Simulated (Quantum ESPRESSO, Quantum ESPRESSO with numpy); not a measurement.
# GaP under biaxial strain, [111] free, part 3 of 3

How do the gap, the valleys and the masses of GaP change in a film strained to its substrate, grown along [111]? The cell was relaxed beforehand at this level; its volume lies 1.1 % under that of the starting entry.

Quantum ESPRESSO 7.5; DFT PBEsol, scalar-relativistic, plane waves, GBRV ultrasoft pseudopotentials.

So far, gap (eV): step 4 (band edges, strain +0 %) 1.45; step 12 (strain 0.01) 1.35; step 14 (strain -0.015) 1.31; step 16 (strain 0.015) 1.23; step 18 (strain -0.02) 1.24.

### 20. Band edges, strain +2 %

Contents of bands.in:

```
 &control
  verbosity = 'high'
    calculation='bands',
    prefix='x',
    outdir='./tmp',
    pseudo_dir='./pseudo',
 /
 &system
  nbnd = 20
    ibrav=0,
    nat=2,
    ntyp=2,
    ecutwfc=45.0,
    ecutrho=270.0,
    occupations='smearing',
    smearing='gaussian',
    degauss=0.001,
 /
 &electrons
  diago_full_acc = .true.
  diago_thr_init = 1.0d-9
    conv_thr=1.0d-10,
    mixing_beta=0.7,
    electron_maxstep=100,
 /
 ATOMIC_SPECIES
 Ga     69.7230  Ga.upf
 P      30.9738  P.upf
CELL_PARAMETERS angstrom
    -0.052734175    2.716436870    2.716436870
     2.716436870   -0.052734175    2.716436870
     2.716436870    2.716436870   -0.052734175
ATOMIC_POSITIONS crystal
 Ga     0.001328384   0.001328384   0.001328384
 P      0.748671616   0.748671616   0.748671616
K_POINTS crystal
 212
   0.001590940 -0.445400085 -0.445400085 1
   0.001255224 -0.428106711 -0.428106711 1
   0.018884314 -0.445735801 -0.428106711 1
   0.018884314 -0.428106711 -0.445735801 1
   0.013581815 -0.433409210 -0.420943561 1
  -0.010874709 -0.432934436 -0.445400085 1
   0.013581815 -0.420943561 -0.433409210 1
  -0.010874709 -0.445400085 -0.432934436 1
      [... 204 more points cut here ...]
```

Launch:

```bash
$ OMP_NUM_THREADS=1 mpirun -n 3 pw.x -nk 3 -in bands.in > bands.out
```

The job ended after 23 s (3 MPI ranks of Intel Xeon at 2.80GHz (Skylake/Cascade Lake), shared host; peak memory 0.13 GiB).

Principal masses from central differences at 0.008 and 0.03 1/Å; none where several bands meet, where no mass tensor could be fitted or where the gap at the point is too small for a parabola; 0.04 and 0.08 1/Å away from Γ, extrapolated to zero step, since the plane-wave count jumps with k. Band extrema:

```
      band            point      k1       k2       k3  valleys in the zone  degeneracy  E - E_VBM (eV)  direct gap there (eV)  m1 (m_e)  m2 (m_e)  m3 (m_e)  DOS mass of one valley (m_e)  conductivity mass (m_e)  non-parabolicity (1/eV)
conduction  (0,-0.45,-0.45)  0.0016  -0.4454  -0.4454                    6           1           1.323                  3.933     0.161     0.437      1.85                         0.507                    0.332                        -
conduction    (0.5,0.5,0.5)     0.5      0.5      0.5                    1           1           1.113                   2.48     0.127     0.127       1.7                         0.301                    0.183                        -
conduction        (0,0,0.5)       0        0      0.5                    3           1           1.484                  2.611     0.127     0.136      1.82                         0.316                     0.19                        -
   valence                Γ       0        0        0                    1           1               0                  1.419     0.081     0.821     0.821                         0.379                    0.203                        6
```

The gap is 1.113 eV, -334 meV against the first member of the series.

### 21. The series

This step: DFT PBEsol, scalar-relativistic, plane waves, GBRV ultrasoft pseudopotentials (Quantum ESPRESSO with numpy post-processing).

In-plane strain imposed, axis 111 free. Series, by row:

```
imposed strain  strain of the first free axis  strain of the second free axis  pressure (GPa)  volume (Å³/atom)  gap (eV)  VBM              CBM  electron conductivity mass (m_e)  hole conductivity mass (m_e)  next valence level below the top (eV)  next conduction valley above the bottom (eV)
         -0.02                        0.00961                               -            2.83              19.4     1.244    Γ  (0,-0.46,-0.46)                             0.334                         0.449                                      -                                        0.2655
        -0.015                         0.0071                               -            2.08             19.55     1.309    Γ  (0,-0.44,-0.44)                              0.32                         0.462                                      -                                        0.2321
         -0.01                        0.00464                               -            1.36              19.7     1.364    Γ  (0,-0.44,-0.44)                             0.311                         0.483                                      -                                        0.2058
        -0.005                        0.00225                               -            0.66             19.86     1.409    Γ  (0,-0.43,-0.43)                             0.307                         0.513                                 0.0605                                        0.1855
             0                       -1.50e-4                               -               0             20.01     1.446    Γ    (0,0.43,0.43)                             0.305                          0.56                                      -                                        0.1693
         0.005                       -0.00243                               -           -0.66             20.16     1.419    Γ  (0,-0.43,-0.43)                             0.308                             -                                 0.0574                                        0.0621
          0.01                       -0.00464                               -           -1.29             20.32     1.354    Γ    (0.5,0.5,0.5)                             0.187                         0.206                                 0.1083                                        0.0364
         0.015                       -0.00693                               -           -1.89             20.47      1.23    Γ    (0.5,0.5,0.5)                             0.185                         0.204                                      -                                        0.1276
          0.02                       -0.00914                               -           -2.46             20.63     1.113    Γ    (0.5,0.5,0.5)                             0.183                         0.203                                      -                                         0.211
```

### 22. Outcome

| Item | Value |
| --- | --- |
| strain -2 % | gap 1.244 eV, electron conductivity mass 0.334 mₑ |
| strain -1.5 % | gap 1.309 eV, electron conductivity mass 0.32 mₑ |
| strain -1 % | gap 1.364 eV, electron conductivity mass 0.311 mₑ |
| strain -0.5 % | gap 1.409 eV, electron conductivity mass 0.307 mₑ |
| strain +0 % | gap 1.446 eV, electron conductivity mass 0.305 mₑ |
| strain +0.5 % | gap 1.419 eV, electron conductivity mass 0.308 mₑ |
| strain +1 % | gap 1.354 eV, electron conductivity mass 0.187 mₑ |
| strain +1.5 % | gap 1.230 eV, electron conductivity mass 0.185 mₑ |
| strain +2 % | gap 1.113 eV, electron conductivity mass 0.183 mₑ |

Under compression the gap changes by -101 meV for each per cent of compression (line through 5 points, worst residual 10 meV). Under tension another conduction valley becomes the lowest between +0.5 and +1 %. At small strain the free axis responds with -0.47 times the imposed strain. The strain splits the valence top: the next level lies 60 meV below it at -0.5 % and 108 meV below it at +1 %. Without spin–orbit coupling, spacings that are not well above its splitting, and the hole masses, are not those of the real crystal. The structure type is kept, and no dislocations or phase changes relieve the strain. The electron mass in the table averages three directions; which valleys are lowest decides the masses in and across the plane. Masses in the series are curvatures where the edge is a single band and thermal averages where it is degenerate or crowded, so they are not all alike in kind. Semilocal functionals usually give gaps that are too small, and light masses that are too light along with them. Spin–orbit coupling is left out, which can shift and split bands of the heavier elements.

[Launcher and loader lines and one remark on files are left out of these logs.]

[Logs are printed without paths, hosts, clocks, repeated set-up lines and the standing remarks that a program may print on its own settings, such as how far it seeks lower states.]

[Hosts, paths, dates, database ids (printed as entryN), source tags and the programs' standing remarks are cut or masked in the printed files.]
